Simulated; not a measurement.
# Optical spectrum of BaPb2N2 (model structure), level by level, part 2 of 2

Aim: to see which settings the spectrum of BaPb2N2 (model structure) depends on, and what each costs. The structure is a model built here, which may or may not match a known phase.

DFT, PBE, plane-wave PAW, default files, scalar-relativistic, independent-particle optical response without local fields.

So far. Step 4 (Settings drawn wide): The static polarisability stays at 8.00 Å, the least direct gap stays at 1.25 eV, the onset stays at 1.70 eV and the strongest peak stays at 3.94 eV, at 2.7 times the base run's time. Step 5 (Open boundary along the normal): The static polarisability stays at 8.00 Å, the least direct gap stays at 1.25 eV, the onset stays at 1.70 eV and the strongest peak stays at 3.94 eV, at 1.9 times the base run's time.

## Step 7: Coarser mesh, 6×6×1

The spectrum is a sum over the zone, so the mesh is the first thing to converge.

input.yaml

```yaml
crystal:
  lattice:
    - [3.6902586668, 5.8e-09, 0.0]
    - [-1.8451293384, 3.1958577491, 0.0]
    - [0.0, 0.0, 21.1]
  atoms:
    - { symbol: Pb, position: [0.0, 0.0, 0.3555115901] }
    - { symbol: Pb, position: [0.3333333333, 0.6666666667, 0.6444884099] }
    - { symbol: Ba, position: [0.6666666667, 0.3333333333, 0.5] }
    - { symbol: "N", position: [0.0, 0.0, 0.5848064357] }
    - { symbol: "N", position: [0.3333333333, 0.6666666667, 0.4151935643] }
kpoints:
  mp_grid: { grid: [8, 8, 1] }
scf:
  occupations: { method: fixed }
hamiltonian:
  xc: pbe
  pseudopotentials: { kind: paw }
output:
  optics:
    e_range: [0, 15]
    de: 0.05
    sigma: 0.05
    nscf_kmesh: { grid: [6, 6, 1] }
    bands: { spectra_wanted_up_to: 15 }
```

Started as:

```bash
> dft run input.yaml --threads 4 --pin off --max-ram 8192MiB --backend cpu --events-out ev --progress --plain --runs-dir out
```

Wall time 14 s (4 threads of Intel Xeon Platinum 8259CL at 2.50GHz (Skylake/Cascade Lake), shared host); peak memory 1.2 GiB.

Read-outs, printed or worked out from the files:

| Item | Value |
| --- | --- |
| static polarisability along x | 8.003 Å |
| bands summed | 87 |
| spectra valid up to | 19.94 eV |
| program's estimate of the k-sum error in Im epsilon | 0.34 % |
| electrons in the f-sum | 31.95 |

The absorbance of the free sheet has structure finer than the step of the table below, so its rows give means over 0.5 eV, whole bins alone (the curve runs from 0 to 15 eV). Peaks (eV: height): base run 3.15: 27.4, 3.95: 29.4, 4.50: 23.5, 6.05: 24.9, 9.30: 12.6, 14.30: 14.5; coarser mesh, 6×6×1 3.15: 27.4, 3.95: 29.4, 4.50: 23.5, 6.05: 24.7, 9.30: 12.6, 14.30: 14.5.

The runs together. The absorbance of the free sheet by photon energy; means over each step:

```
photon energy (eV)  base run (%)  coarser mesh, 6×6×1 (%)
               1.0             0                        0
               1.5         0.156                    0.159
               2.0          4.19                     4.18
               2.5          8.85                     8.86
               3.0          24.9                     24.8
               3.5          18.9                     18.9
               4.0          21.8                     21.8
               4.5          18.7                     18.7
               5.0          15.9                     15.9
               5.5          14.3                     14.3
               6.0          20.2                     20.2
               6.5          10.9                     11.0
               7.0          9.04                     9.04
               7.5          7.14                     7.14
               8.0          6.47                     6.47
               8.5          7.01                     7.01
               9.0          8.79                     8.78
               9.5          9.88                     9.89
              10.0          6.58                     6.58
              10.5          5.09                     5.09
              11.0          5.39                     5.39
              11.5          4.34                     4.35
              12.0          5.02                     5.01
              12.5          6.06                     6.06
              13.0          6.52                     6.53
              13.5          6.41                     6.42
              14.0          10.6                     10.6
              14.5          11.6                     11.6
```

The static polarisability stays at 8.00 Å, the least direct gap stays at 1.25 eV, the onset stays at 1.70 eV and the strongest peak stays at 3.94 eV, in 50 % of the base run's time.

## Step 8: Functional LDA

The cell stays as it is, so only the potential changes with the functional.

This step: DFT, LDA, plane-wave PAW, default files, scalar-relativistic, independent-particle optical response without local fields.

Edit input.yaml of step 7 so:

```diff
@@ -16,3 +16,3 @@
 hamiltonian:
-  xc: pbe
+  xc: lda
   pseudopotentials: { kind: paw }
@@ -23,3 +23,3 @@
     sigma: 0.05
-    nscf_kmesh: { grid: [6, 6, 1] }
+    nscf_kmesh: { grid: [12, 12, 1] }
     bands: { spectra_wanted_up_to: 15 }
```

Wall time 30 s (4 threads); peak memory 1.4 GiB.

This step gave:

```
static polarisability along x                         : 8.247 Å
onset (0.5 % absorbance, or the direct gap if higher) : 1.668 eV
strongest absorbance peak                             : 3.909 eV
peak absorbance                                       : 30.89 %
least direct gap on the mesh                          : 1.213 eV
bands summed                                          : 86
spectra valid up to                                   : 20.15 eV
program's estimate of the k-sum error in Im epsilon   : 0.1 %
electrons in the f-sum                                : 31.87
```

The absorbance of the free sheet has structure finer than the step of the table below, so its rows give means over 0.25 eV, whole bins alone (the curve runs from 0 to 15 eV). Peaks (eV: height): base run 3.150: 27.4, 3.950: 29.4, 4.500: 23.5, 6.050: 24.9, 9.300: 12.6, 14.300: 14.5; functional LDA 3.250: 28.1, 3.900: 30.8, 4.450: 24.3, 5.100: 18.1, 5.950: 23.1, 9.350: 12.1, 14.250: 14.8.

The runs together. Absorbance of the free sheet against photon energy; means over each step:

```
photon energy (eV)  base run (%)  functional LDA (%)
              1.25        9.4e-4             0.00180
              1.50        0.0312              0.0473
              1.75          2.17                2.80
              2.00          4.54                4.41
              2.25          4.04                4.23
              2.50          6.95                8.49
              2.75          19.2                21.0
              3.00          25.6                26.5
              3.25          26.3                25.6
              3.50          17.4                16.5
              3.75          17.1                18.7
              4.00          25.1                24.3
              4.25          16.7                16.6
              4.50          20.9                21.5
              4.75          16.9                16.1
              5.00          15.8                15.9
              5.25          14.5                14.0
              5.50          14.3                15.1
              5.75          16.5                17.5
              6.00          22.4                22.5
              6.25          15.6                13.9
              6.50          10.9                10.7
              6.75          9.60                9.48
              7.00          9.15                8.69
              7.25          7.56                7.11
              7.50          6.79                7.16
              7.75          7.82                6.81
              8.00          6.41                6.53
              8.25          5.52                5.71
              8.50          6.87                6.89
              8.75          9.48                9.25
              9.00          8.27                8.52
              9.25          9.97                9.50
              9.50          9.39                9.56
              9.75          8.13                8.15
             10.00          6.95                7.04
             10.25          5.04                4.94
             10.50          5.38                5.25
             10.75          5.38                5.11
             11.00          5.30                5.33
             11.25          4.82                4.92
             11.50          4.24                4.49
             11.75          4.34                4.16
             12.00          5.13                5.24
             12.25          5.15                5.84
             12.50          6.16                6.69
             12.75          6.58                6.64
             13.00          6.77                7.03
             13.25          6.15                6.40
             13.50          6.22                7.41
             13.75          8.91                10.6
             14.00          10.2                10.5
             14.25          12.7                13.5
             14.50          12.4                8.97
             14.75          7.08                7.65
```

The static polarisability goes from 8.00 to 8.25 Å, the least direct gap goes from 1.25 to 1.21 eV, the onset goes from 1.70 to 1.67 eV and the strongest peak goes from 3.94 to 3.91 eV, at about the same cost.

## Step 9: The ladder

Missteps, static runs and runs along another axis are left out of this table.

Times are for 4 threads of Intel Xeon Platinum 8259CL at 2.50GHz (Skylake/Cascade Lake), shared host. The runs compared:

```
no.                             run  static polarisability along x (Å)  least direct gap on the mesh (eV)  onset (0.5 % absorbance, or the direct gap if higher) (eV)  strongest absorbance peak (eV)  time  memory (GiB)
  1                        spectrum                              8.001                              1.246                                                       1.703                           3.942  28 s           1.4
  2             settings drawn wide                              8.001                              1.246                                                       1.703                           3.942  76 s           1.8
  3  open boundary along the normal                              8.001                              1.246                                                       1.703                           3.942  53 s           1.7
  4             coarser mesh, 6×6×1                              8.003                              1.246                                                       1.703                           3.942  14 s           1.2
  5                  functional LDA                              8.247                              1.213                                                       1.668                           3.909  30 s           1.4
```

## Step 10: Outcome

```json
{"static polarisability along x": "8.00 Å", "onset (0.5 % absorbance, or the direct gap if higher)": "1.70 eV", "strongest absorbance peak": "3.94 eV", "peak absorbance": "29.4 %"}
```

**Reading.** The static polarisability, missteps apart, moves most in “functional LDA” (+3 %). It changes by under 1 % in “coarser mesh, 6×6×1”, “open boundary along the normal” and “settings drawn wide”. The absorbance passes 0.5 % only at 1.70 eV, 0.46 eV above the least direct gap: the lowest transitions are weak or forbidden for this polarisation, or few states take part. Across the runs of step 9 the static polarisability along x runs from 8.00 Å (open boundary along the normal) to 8.25 Å (functional LDA), while the wall time spans a factor of 5.3. Excitons and phonon-assisted transitions are missing, and so are local fields; PBE gaps are as a rule too small, which pulls the onset down and the polarisability up, while the missing spin-orbit coupling works the other way with such heavy atoms. In the base run ε includes the program's bounded estimate of what the bands above those summed add. Spin-orbit coupling is left out although heavy atoms are present. In the base run the cell is 21.1 Å high, and the in-plane polarisability is (ε − 1) times that height over 4π; a run in another cell uses its own height.

[Logs are printed without paths, hosts, clocks, repeated set-up lines and the standing remarks that a program may print on its own settings, such as how far it seeks lower states.]

[Hosts, paths, dates, database ids (printed as entryN), source tags and the programs' standing remarks are cut or masked in the printed files.]
